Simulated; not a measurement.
# The antisite Ca_C in CaZnC2O6 (R-3) at charge 0

How does the lattice of CaZnC2O6 (R-3) respond to Ca_C at charge 0, and which states lie at the filling edge? The model is a cell of 80 host atoms with 1 C taken out and 1 Ca put in.

Main program and level: unnamed code; plane-wave PAW DFT, PBEsol; relaxation and single points of a defect supercell.

## 1. The structure

The cell holds 80 atoms: 9 Ca, 8 Zn, 15 C and 48 O. Its edges and angles: a = 11.991 Å, b = 11.991 Å, c = 11.991 Å, α = 47.3°, β = 47.3°, γ = 47.3°. It derives from CaZnC2O6 (space group R-3). Nearest the centre at fractional (0.379, 0.379, 0.879): Ca13 at 0.00 Å, O57 at 1.29 Å, O35 at 1.29 Å, O6 at 1.29 Å, Zn32 at 3.03 Å, Zn52 at 3.03 Å, Zn2 at 3.03 Å, O58 at 3.07 Å.

Structure file:

```xyz
80
Lattice="4.8097 2.7769 10.6271 -4.8097 2.7769 10.6271 0.0000 -5.5538 10.6271" Properties=species:S:1:pos:R:3 pbc="T T T"
Ca    0.0000    0.0000    0.0000
Zn    0.0000    0.0000    7.9703
C     0.0000    0.0000   12.0786
C     0.0000    0.0000    3.8620
O     1.6693   -0.3290    6.7419
O    -0.5497    1.6101    6.7419
O    -1.1195   -1.2811    6.7419
O    -1.6693    0.3290    9.1987
O     0.5497   -1.6101    9.1987
O     1.1195    1.2811    9.1987
Ca    0.0000   -2.7769    5.3136
Zn    0.0000   -2.7769   13.2839
Ca    0.0000   -2.7769   17.3922
C     0.0000   -2.7769    9.1756
O     1.6693   -3.1059   12.0555
O    -0.5497   -1.1668   12.0555
O    -1.1195   -4.0580   12.0555
O    -1.6693   -2.4479   14.5123
O     0.5497   -4.3870   14.5123
O     1.1195   -1.4957   14.5123
Ca   -2.4049    1.3884    5.3136
Zn   -2.4049    1.3884   13.2839
C    -2.4049    1.3884   17.3922
C    -2.4049    1.3884    9.1756
O    -0.7356    1.0595   12.0555
O    -2.9546    2.9986   12.0555
O    -3.5244    0.1073   12.0555
O    -4.0741    1.7174   14.5123
O    -1.8551   -0.2217   14.5123
O    -1.2853    2.6696   14.5123
Ca   -2.4049   -1.3884   10.6271
Zn   -2.4049   -1.3884   18.5974
C    -2.4049   -1.3884   22.7057
C    -2.4049   -1.3884   14.4891
O    -0.7356   -1.7174   17.3690
O    -2.9546    0.2217   17.3690
O    -3.5244   -2.6696   17.3690
O    -4.0741   -1.0595   19.8258
O    -1.8551   -2.9986   19.8258
O    -1.2853   -0.1073   19.8258
Ca    2.4049    1.3884    5.3136
Zn    2.4049    1.3884   13.2839
C     2.4049    1.3884   17.3922
C     2.4049    1.3884    9.1756
O     4.0741    1.0595   12.0555
O     1.8551    2.9986   12.0555
O     1.2853    0.1073   12.0555
O     0.7356    1.7174   14.5123
O     2.9546   -0.2217   14.5123
O     3.5244    2.6696   14.5123
Ca    2.4049   -1.3884   10.6271
Zn    2.4049   -1.3884   18.5974
C     2.4049   -1.3884   22.7057
C     2.4049   -1.3884   14.4891
O     4.0741   -1.7174   17.3690
O     1.8551    0.2217   17.3690
O     1.2853   -2.6696   17.3690
O     0.7356   -1.0595   19.8258
O     2.9546   -2.9986   19.8258
O     3.5244   -0.1073   19.8258
Ca    0.0000    2.7769   10.6271
Zn    0.0000    2.7769   18.5974
C     0.0000    2.7769   22.7057
C     0.0000    2.7769   14.4891
O     1.6693    2.4479   17.3690
O    -0.5497    4.3870   17.3690
O    -1.1195    1.4957   17.3690
O    -1.6693    3.1059   19.8258
O     0.5497    1.1668   19.8258
O     1.1195    4.0580   19.8258
Ca    0.0000    0.0000   15.9407
Zn    0.0000    0.0000   23.9110
C     0.0000    0.0000   28.0193
C     0.0000    0.0000   19.8027
O     1.6693   -0.3290   22.6826
O    -0.5497    1.6101   22.6826
O    -1.1195   -1.2811   22.6826
O    -1.6693    0.3290   25.1394
O     0.5497   -1.6101   25.1394
O     1.1195    1.2811   25.1394
```

Screening for the image-charge correction: ε∞ = (3.38, 3.38, 2.61), ε0 = (10.54, 10.54, 8.61), from a response run on this crystal (DFPT, PBEsol) at that run's own cell.

The cell's shortest repeat is 9.6 Å.

The run is spin-polarised, with the moment locked to 2 μB.

## 2. Relaxing the atoms, PBEsol

Random displacements of about 0.05 Å break the site symmetry at the start, so that the relaxation can reach a distorted minimum if there is one. Forces are taken at one point at (¼, ¼, ¼). The moment is locked at 2 μB to get this spin state; other moments, where tried, are runs of their own.

Contents of q0_M2.relax/input.yaml:

```yaml
crystal:
  lattice:
    - [2.40485163, 1.38844172, 5.31355129]
    - [-2.40485163, 1.38844172, 5.31355129]
    - [0.0, -2.77688349, 5.31355127]
  atoms:
    - { symbol: Ca, position: [0.0, 0.0, 0.0] }
    - { symbol: Zn, position: [0.5, 0.5, 0.5] }
    - { symbol: C, position: [0.75772416, 0.75772416, 0.75772416] }
    - { symbol: C, position: [0.24227584, 0.24227584, 0.24227584] }
    - { symbol: O, position: [0.73051136, 0.03638481, 0.50192049] }
    - { symbol: O, position: [0.50192049, 0.73051136, 0.03638481] }
    - { symbol: O, position: [0.03638481, 0.50192049, 0.73051136] }
    - { symbol: O, position: [0.26948864, 0.96361519, 0.49807951] }
    - { symbol: O, position: [0.49807951, 0.26948864, 0.96361519] }
    - { symbol: O, position: [0.96361519, 0.49807951, 0.26948864] }
  supercell: [2, 2, 2]
  defects: [{ substitution: { at: 12, symbol: Ca } }]
basis:
  ecutwfc: 420
  xc_grid: 2
hamiltonian:
  xc: pbesol
kpoints:
  mp_grid: { grid: [1, 1, 1], shift: [0.25, 0.25, 0.25] }
magnetization:
  spin_polarized: true
  initial_magnetization: 2
  spin_locking: { lock_magnetization: hard }
scf:
  occupations: { method: fixed }
  max_iter: 60
output:
  forces: true
  charged_corrections: { epsilon: [3.38, 3.38, 2.61], static_epsilon: [10.54, 10.54, 8.61] }
relax:
  f_tol: 0.02
  max_steps: 80
  random_displacement: { amplitude: 0.05, seed: 682 }
checkpoint:
  write: "../q0_M2.relax.run"
  compress: false
  write_wavefunctions: true
  write_every: 100000
```

Launch:

```sh
$ dft run input.yaml --threads 4 --pin off --max-ram 7536MiB --backend cpu --events-out ev --progress --plain --runs-dir out
```

Numbers of over 12 decimals in the logs are rounded to 6 here.

What it wrote:

```text
[... repeated set-up lines and file paths are left out, and long positions are rounded to six places ...]
Engine: dft, aarch64-unknown-linux-gnu
Pseudopotentials: kind: paw
Pseudopotential: Ca, paw, valence charge 10, recommended cutoff 420 eV (normal), Ca.paw
Pseudopotential: Zn, paw, valence charge 12, recommended cutoff 420 eV (normal), Zn.paw
Pseudopotential: C, paw, valence charge 4, recommended cutoff 420 eV (normal), C.paw
Pseudopotential: O, paw, valence charge 6, recommended cutoff 420 eV (normal), O.paw
Functional definition: PBEsol
  exchange = pbesol_x
  correlation = pbesol_c
Crystal: 80 atoms, lattice volume = 851.613 Å³
Basis set: ecut = 420 eV, 16631 PW (Γ), exchange–correlation on 162×162×162 points (8 copies of the dense FFT grid, shifted against one another)
Bands: 348, of which v1, the nominal top of the filled ones, is band 267 counted from 1 (266 counted from 0)
Symmetry: 1 space group operations
k-points: 1
Non-local potential: Ca, projectors of the file, l = 0: 3, l = 1: 2, l = 2: 2
Non-local potential: Zn, projectors of the file, l = 0: 2, l = 1: 2, l = 2: 3, l = 3: 1
Non-local potential: C, projectors of the file, l = 0: 2, l = 1: 2, l = 2: 1
Non-local potential: O, projectors of the file, l = 0: 2, l = 1: 2, l = 2: 1
PAW form: soft (Blöchl's): semilocal exchange-correlation on the pseudo side does not see the compensation charge
PAW frozen core: Ca, regenerated for the run's functional, and the local potential with it (the file was generated under x = pbe(κ = 0.804, μ = 0.219515), c = pbe(β = 0.066725))
PAW frozen core: Zn, regenerated for the run's functional, and the local potential with it (the file was generated under x = pbe(κ = 0.804, μ = 0.219515), c = pbe(β = 0.066725))
PAW frozen core: C, regenerated for the run's functional, and the local potential with it (the file was generated under x = pbe(κ = 0.804, μ = 0.219515), c = pbe(β = 0.066725))
PAW frozen core: O, regenerated for the run's functional, and the local potential with it (the file was generated under x = pbe(κ = 0.804, μ = 0.219515), c = pbe(β = 0.066725))
PAW one-centre angular grid: Ca, 110 points (default); XC on 64 Gauss nodes
PAW one-centre angular grid: Zn, 590 points (default); XC on 64 Gauss nodes
PAW one-centre angular grid: C, 110 points (default); XC on 64 Gauss nodes
PAW one-centre angular grid: O, 110 points (default); XC on 64 Gauss nodes
Initial density: superposition of atomic densities (chi_scale 0.1, normalization cell, long waves kept (reshape's long-wave potential 0.57 eV rms))
Starting moments: Σ|m| = 2 μB on 80 of 80 sites
Initial wavefunctions: pseudopotential atomic-orbital guess
Functional: x = pbesol(κ = 0.804, μ = 0.123457), c = pbesol(β = 0.046)
SCF iter   1: F=—  HF=-73075.876157 eV  |F-HF|=—  |Δ(HF+E_count)|=         —  Δρ=6.94e-2 (↑6.70e-2 ↓6.94e-2)  dr2=2.61e2  dr2_m=5.41e-1  M=2.000 μB ∫|m|=2.082 μB  β_m=0.30  ethr=3.10e-3  ⟨swp⟩=11.0  Hψ=2836  notcnv=0  defer=156
preconditioner: auto → Resta (q_TF=auto, 2.524 Å⁻¹)  ε∞=4.1  [insulator: Δε(μ)=0.044 eV  Ē_g=16.388 eV  n_scr=218 (ndim 8)  ℏωp=28.7 eV  f_vac=0.000  ε∞_Penn≈4.1]
spin=Collinear: Resta preconditioning applied to the charge; magnetization (m = ρ↑ − ρ↓) channel mixes plain (no charge-response kernel on spin).
SCF iter   2: F=—  HF=-73025.075471 eV  |F-HF|=—  |Δ(HF+E_count)|=    5.08e1  Δρ=3.91e-2 (↑3.91e-2 ↓3.83e-2)  dr2=5.75e1  dr2_m=9.57e-1  M=2.000 μB ∫|m|=2.176 μB  β_m=0.41  ethr=3.10e-3  ⟨swp⟩=5.0  Hψ=2009  notcnv=0  defer=158
SCF iter   3: F=—  HF=-73009.485326 eV  |F-HF|=—  |Δ(HF+E_count)|=    1.56e1  Δρ=1.73e-2 (↑1.73e-2 ↓1.68e-2)  dr2=1.20e1  dr2_m=1.19e-1  M=2.000 μB ∫|m|=2.079 μB  β_m=0.49  ethr=3.10e-3  ⟨swp⟩=4.0  Hψ=1277  notcnv=0  defer=154
SCF iter   4: F=—  HF=-73005.959214 eV  |F-HF|=—  |Δ(HF+E_count)|=    3.53e0  Δρ=1.01e-2 (↑1.01e-2 ↓5.79e-3)  dr2=1.76e0  dr2_m=1.48e-1  M=2.000 μB ∫|m|=2.082 μB  β_m=0.61  ethr=2.26e-3  ⟨swp⟩=4.0  Hψ=1129  notcnv=0  defer=156
SCF iter   5: F=—  HF=-73005.864695 eV  |F-HF|=—  |Δ(HF+E_count)|=   9.45e-2  Δρ=5.79e-3 (↑5.79e-3 ↓3.16e-3)  dr2=1.06e0  dr2_m=3.30e-2  M=2.000 μB ∫|m|=2.060 μB  β_m=0.58  ethr=3.30e-4  ⟨swp⟩=4.0  Hψ=1259  notcnv=0  defer=158
SCF iter   6: F=—  HF=-73005.782252 eV  |F-HF|=—  |Δ(HF+E_count)|=   8.24e-2  Δρ=4.83e-3 (↑4.83e-3 ↓1.52e-3)  dr2=3.44e-1  dr2_m=4.80e-2  M=2.000 μB ∫|m|=2.057 μB  β_m=0.62  ethr=1.99e-4  ⟨swp⟩=5.5  Hψ=1092  notcnv=0  defer=158
SCF iter   7: F=—  HF=-73005.781367 eV  |F-HF|=—  |Δ(HF+E_count)|=   8.85e-4  Δρ=1.07e-3 (↑1.07e-3 ↓7.99e-4)  dr2=3.35e-2  dr2_m=8.60e-4  M=2.000 μB ∫|m|=2.068 μB  β_m=0.59  ethr=6.44e-5  ⟨swp⟩=3.5  Hψ=982  notcnv=0  defer=158
SCF iter   8: F=—  HF=-73005.782729 eV  |F-HF|=—  |Δ(HF+E_count)|=   1.36e-3  Δρ=5.51e-4 (↑5.51e-4 ↓2.98e-4)  dr2=8.05e-3  dr2_m=4.40e-4  M=2.000 μB ∫|m|=2.070 μB  β_m=0.73  ethr=6.27e-6  ⟨swp⟩=3.5  Hψ=1040  notcnv=0  defer=158
SCF iter   9: F=—  HF=-73005.785351 eV  |F-HF|=—  |Δ(HF+E_count)|=   2.62e-3  Δρ=2.04e-4 (↑2.04e-4 ↓2.02e-4)  dr2=1.30e-3  dr2_m=1.26e-5  M=2.000 μB ∫|m|=2.071 μB  β_m=0.68  ethr=1.51e-6  ⟨swp⟩=2.0  Hψ=1072  notcnv=0  defer=158
SCF iter  10: F=—  HF=-73005.785538 eV  |F-HF|=—  |Δ(HF+E_count)|=   1.87e-4  Δρ=1.28e-4 (↑1.28e-4 ↓6.40e-5)  dr2=3.22e-4  dr2_m=2.68e-5  M=2.000 μB ∫|m|=2.071 μB  β_m=0.75  ethr=2.43e-7  ⟨swp⟩=2.5  Hψ=1064  notcnv=0  defer=158
SCF iter  11: F=—  HF=-73005.785593 eV  |F-HF|=—  |Δ(HF+E_count)|=   5.48e-5  Δρ=4.52e-5 (↑4.52e-5 ↓4.50e-5)  dr2=5.73e-5  dr2_m=3.72e-7  M=2.000 μB ∫|m|=2.072 μB  β_m=0.67  ethr=6.03e-8  ⟨swp⟩=2.0  Hψ=1060  notcnv=0  defer=158
SCF iter  12: F=—  HF=-73005.785594 eV  |F-HF|=—  |Δ(HF+E_count)|=   5.30e-7  Δρ=1.35e-5 (↑1.35e-5 ↓1.04e-5)  dr2=5.04e-6  dr2_m=1.72e-7  M=2.000 μB ∫|m|=2.072 μB  β_m=0.66  ethr=1.87e-9  ⟨swp⟩=3.0  Hψ=2301  notcnv=0
SCF iter  13: F=-73005.785595 eV  HF=-73005.785596 eV  |F-HF|=2.22e-7  |Δ(HF+E_count)|=   2.04e-6  Δρ=6.65e-6 (↑6.65e-6 ↓4.10e-6)  dr2=1.10e-6  dr2_m=5.76e-8  M=2.000 μB ∫|m|=2.072 μB  ethr=9.44e-10  ⟨swp⟩=3.5  Hψ=1753  notcnv=0
SCF 1 converged in 13 iterations: F = -73005.785595 eV  dr2 = 1.10e-6
  greatest PAW one-centre occupation: 1.003 electrons in one spin orbital (limit 2), on the Ca atom at site 12 (counted from 0), in its partial waves of l = 1
relax step   1: F+E_penalty+E_count = -73005.78559538 eV  Δ(F+E_penalty+E_count) = +0.000e0 eV  max|allowed force component| = 4.306e1 eV/Å  Δτ_max = 0.0000 Å  (13 SCF iters, dr2 threshold 1.00e-5 eV, accepted)
[... the SCF cycles and remarks between the steps are left out from here to the last step ...]
[...]
relax step  13: F+E_penalty+E_count = -73038.70772479 eV  Δ(F+E_penalty+E_count) = -4.870e-2 eV  max|allowed force component| = 3.060e-1 eV/Å  Δτ_max = 0.1045 Å  (9 SCF iters, dr2 threshold 1.00e-4 eV, accepted)
relax step  14: F+E_penalty+E_count = -73038.75012378 eV  Δ(F+E_penalty+E_count) = -4.240e-2 eV  max|allowed force component| = 3.856e-1 eV/Å  Δτ_max = 0.0721 Å  (8 SCF iters, dr2 threshold 6.00e-5 eV, accepted)
relax step  15: F+E_penalty+E_count = -73038.83393723 eV  Δ(F+E_penalty+E_count) = -8.381e-2 eV  max|allowed force component| = 4.913e-1 eV/Å  Δτ_max = 0.2000 Å  (9 SCF iters, dr2 threshold 9.53e-5 eV, accepted)
relax step  16: F+E_penalty+E_count = -73038.69559597 eV  Δ(F+E_penalty+E_count) = +1.383e-1 eV  max|allowed force component| = 8.912e-1 eV/Å  Δτ_max = 0.1354 Å  (9 SCF iters, dr2 threshold 1.00e-4 eV, rejected (line search))
relax step  17: F+E_penalty+E_count = -73038.86884383 eV  Δ(F+E_penalty+E_count) = -3.491e-2 eV  max|allowed force component| = 7.368e-2 eV/Å  Δτ_max = 0.0677 Å  (12 SCF iters, accepted)
relax step  18: F+E_penalty+E_count = -73038.87590551 eV  Δ(F+E_penalty+E_count) = -7.062e-3 eV  max|allowed force component| = 4.637e-2 eV/Å  Δτ_max = 0.0554 Å  (13 SCF iters, accepted)
SCF iter   1: F=—  HF=-73038.882875 eV  |F-HF|=—  |Δ(HF+E_count)|=         —  Δρ=1.65e-3 (↑1.16e-3 ↓1.65e-3)  dr2=3.14e-2  dr2_m=3.08e-3  M=2.000 μB ∫|m|=2.176 μB  β_m=0.30  ethr=9.34e-5  ⟨swp⟩=5.0  Hψ=1472  notcnv=0  defer=158
SCF iter   2: F=—  HF=-73038.879065 eV  |F-HF|=—  |Δ(HF+E_count)|=   3.81e-3  Δρ=1.09e-3 (↑8.03e-4 ↓1.09e-3)  dr2=1.04e-2  dr2_m=1.30e-3  M=2.000 μB ∫|m|=2.176 μB  β_m=0.37  ethr=5.88e-6  ⟨swp⟩=2.0  Hψ=1088  notcnv=0  defer=158
SCF iter   3: F=—  HF=-73038.877942 eV  |F-HF|=—  |Δ(HF+E_count)|=   1.12e-3  Δρ=7.00e-4 (↑5.13e-4 ↓7.00e-4)  dr2=4.91e-3  dr2_m=6.04e-4  M=2.000 μB ∫|m|=2.176 μB  β_m=0.51  ethr=1.95e-6  ⟨swp⟩=2.0  Hψ=936  notcnv=0  defer=158
SCF iter   4: F=—  HF=-73038.877433 eV  |F-HF|=—  |Δ(HF+E_count)|=   5.09e-4  Δρ=1.67e-4 (↑8.46e-5 ↓1.67e-4)  dr2=2.90e-4  dr2_m=4.97e-5  M=2.000 μB ∫|m|=2.176 μB  β_m=0.55  ethr=9.19e-7  ⟨swp⟩=2.0  Hψ=1004  notcnv=0  defer=153
SCF iter   5: F=—  HF=-73038.877432 eV  |F-HF|=—  |Δ(HF+E_count)|=   9.95e-7  Δρ=7.58e-5 (↑4.10e-5 ↓7.58e-5)  dr2=6.53e-5  dr2_m=1.12e-5  M=2.000 μB ∫|m|=2.176 μB  β_m=0.67  ethr=5.44e-8  ⟨swp⟩=2.0  Hψ=915  notcnv=0  defer=149
SCF iter   6: F=—  HF=-73038.878377 eV  |F-HF|=—  |Δ(HF+E_count)|=   9.45e-4  Δρ=7.01e-5 (↑2.50e-5 ↓7.01e-5)  dr2=8.61e-5  dr2_m=5.89e-6  M=2.000 μB ∫|m|=2.176 μB  β_m=0.54  ethr=1.22e-8  ⟨swp⟩=2.0  Hψ=923  notcnv=0  defer=149
SCF iter   7: F=—  HF=-73038.878370 eV  |F-HF|=—  |Δ(HF+E_count)|=   7.31e-6  Δρ=2.81e-5 (↑1.09e-5 ↓2.81e-5)  dr2=1.18e-5  dr2_m=1.28e-6  M=2.000 μB ∫|m|=2.176 μB  β_m=0.53  ethr=1.22e-8  ⟨swp⟩=2.0  Hψ=914  notcnv=0  defer=149
SCF iter   8: F=—  HF=-73038.878370 eV  |F-HF|=—  |Δ(HF+E_count)|=   1.80e-7  Δρ=8.97e-6 (↑5.59e-6 ↓8.97e-6)  dr2=1.31e-6  dr2_m=1.16e-7  M=2.000 μB ∫|m|=2.176 μB  β_m=0.56  ethr=2.21e-9  ⟨swp⟩=2.0  Hψ=914  notcnv=0  defer=149
SCF iter   9: F=—  HF=-73038.878370 eV  |F-HF|=—  |Δ(HF+E_count)|=   2.17e-7  Δρ=2.94e-6 (↑2.29e-6 ↓2.94e-6)  dr2=2.11e-7  dr2_m=8.65e-9  M=2.000 μB ∫|m|=2.176 μB  β_m=0.60  ethr=2.46e-10  ⟨swp⟩=2.0  Hψ=914  notcnv=0  defer=149
SCF iter  10: F=-73038.878370 eV  HF=-73038.878370 eV  |F-HF|=1.31e-9  |Δ(HF+E_count)|=   7.53e-8  Δρ=1.26e-6 (↑9.55e-7 ↓1.26e-6)  dr2=3.55e-8  dr2_m=1.43e-9  M=2.000 μB ∫|m|=2.176 μB  ethr=1.87e-11  ⟨swp⟩=4.0  Hψ=1866  notcnv=0
SCF 19 converged in 10 iterations: F = -73038.878370 eV  dr2 = 3.55e-8
relax step  19: F+E_penalty+E_count = -73038.87837016 eV  Δ(F+E_penalty+E_count) = -2.465e-3 eV  max|allowed force component| = 1.336e-2 eV/Å  Δτ_max = 0.0228 Å  (10 SCF iters, accepted)
NSCF: frozen V_eff on 1 k-points
the band table was solved once a step of the walk had ended and its energy, with any forces and stress, was formed, with the checks that follow a solve (2872 applications of the Hamiltonian). They found nothing against the state; [...]
SCF converged after 10 iterations
Stability checked in part: among states of this total moment the steps that led to this state did not find it unstable. No probe was made; neither looks for a lower state of another moment (fixed_total_moment; see scf.lower_state_search)
Magnetization: 2.0000 μB (268.0000 up, 266.0000 down)
Absolute magnetization: 2.1843 μB (∫|ρ↑−ρ↓|, with the PAW one-centre terms)
Spin contamination: 0.0079 ħ² per cell (⟨S²⟩ above its minimum at these occupations)
Per-site moments (μB) at R_I (Å): [(5.112035513439976e-6, 0.965413), (0.043728, 0.814909), (-3.519050324105336e-6, 0.530157), [... 77 left out ...]
Free energy (F): -73038.878370 eV
Harris-Foulkes:  -73038.878370 eV  (|F-HF|=1.31e-9)
Internal energy: -73038.878370 eV  (E = F + TS)
E sigma→0 (E₀):  -73038.878370 eV
Fermi energy:    5.980597 (↑ 5.970120, ↓ 5.980597) eV
--- Per-component energies (eV) ---
  E_band       = -1934.039173
  E_kinetic    = 13334.878227
  E_local      = -40026.992053  (includes V_loc(G=0)·N_el)
  E_nonlocal   = 8302.331793
  E_hartree    = 14713.237602
  E_xc         = -6488.933937
  E_vxc        = -7289.682264  (∫ρ·V_xc dr)
  E_paw        = -30674.549033  (= ΣΔE_a)
  E_vpaw       = -5681.161229  (= ΣTr[D̂ρ^β])
  E_aug_tail   = 0.115553  (compensation charges beyond the density's cutoff)
  E_ewald      = -32208.424839
  E_core_change = 9.458315  (= ΣΔE_core)
  E_smearing   = -0.000000  (= −TS)
  E_closure    = -0.000000  (closes the sum)
  Σ components = -73038.878370   (vs F -73038.878370, Δ=0.00e0)
--- Forces (eV/Å), atoms counted from 1 ---
  atom   1  Ca    -0.00223802     0.00068999     0.00264422
  atom   2  Zn    -0.00040079    -0.01021894     0.00017122
  [... 3 atoms left out ...]
  atom   6  O     -0.00347876    -0.00640628    -0.00743050
  [... 3 atoms left out ...]
  atom  10  O     -0.00936563    -0.00170303     0.00131953
  [... 2 atoms left out ...]
  atom  13  Ca     0.00209412     0.00230893     0.00333564
  [... 18 atoms left out ...]
  atom  32  Zn    -0.00369652     0.01073969     0.00421028
  [... 2 atoms left out ...]
  atom  35  O      0.00416854     0.00432169     0.00450919
  [... 3 atoms left out ...]
  atom  39  O      0.00342823     0.00614439     0.00391802
  [... 12 atoms left out ...]
  atom  52  Zn     0.01336057     0.00117899     0.00574047
  [... 4 atoms left out ...]
  atom  57  O     -0.00303578    -0.00275627    -0.00340851
  atom  58  O      0.00121750    -0.00471833     0.00201574
  [... 22 atoms left out ...]
  max |Σ_I F_I| component: 8.56e-5 eV/Å
--- Band table (eV) ---
  k-point 0 ↑: bands = ["-32.4125", "-32.2239", "-32.2200", "-32.2190", [... 340 left out ...] "15.5140", "15.7995", "15.8397", "15.8962"]
  k-point 0 ↓: bands = ["-32.4125", "-32.2239", "-32.2200", "-32.2190", [... 340 left out ...] "15.5373", "15.8292", "15.8534", "15.9248"]
--- Relaxed structure (19 steps of the walk, 18 accepted, 0 SCFs on fresh bases) ---
  F+E_penalty+E_count = -73038.87837016 eV   max|allowed force component| = 1.336e-2 eV/Å
  atoms:
    - { symbol: Ca, position: [0.000665, -0.009666, 0.009182] }
    - { symbol: Zn, position: [0.239406, 0.229100, 0.266745] }
    [... 3 atoms left out ...]
    - { symbol: O, position: [0.255311, 0.292842, 0.056616] }
    [... 3 atoms left out ...]
    - { symbol: O, position: [0.492633, 0.249602, 0.130648] }
    [... 2 atoms left out ...]
    - { symbol: Ca, position: [0.415213, 0.415070, 0.914105] }
    [... 18 atoms left out ...]
    - { symbol: Zn, position: [0.228858, 0.766864, 0.739262] }
    [... 2 atoms left out ...]
    - { symbol: O, position: [0.292498, 0.557132, 0.754660] }
    [... 3 atoms left out ...]
    - { symbol: O, position: [0.249595, 0.630887, 0.992499] }
    [... 12 atoms left out ...]
    - { symbol: Zn, position: [0.767652, 0.238472, 0.729524] }
    [... 4 atoms left out ...]
    - { symbol: O, position: [0.558012, 0.253841, 0.793064] }
    - { symbol: O, position: [0.632118, 0.491370, 0.750082] }
    [... 22 atoms left out ...]
```

Run time: 17 min. Hardware: 4 threads of Arm Neoverse V1, shared host; peak memory 3.5 GiB; 67 min of CPU time.

(Part 1 of 2 ends here.)

[Logs are printed without paths, hosts, clocks, repeated set-up lines and the standing remarks that a program may print on its own settings, such as how far it seeks lower states.]

[Hosts, paths, dates, database ids (printed as entryN), source tags and the programs' standing remarks are cut or masked in the printed files.]

[A defect's name tells the site on which it was built; relaxed atoms can leave that site.]

[For some hosts the program warned that the k-mesh of the response run may be too coarse for force constants and the static dielectric constant; such warnings are not shown here.]
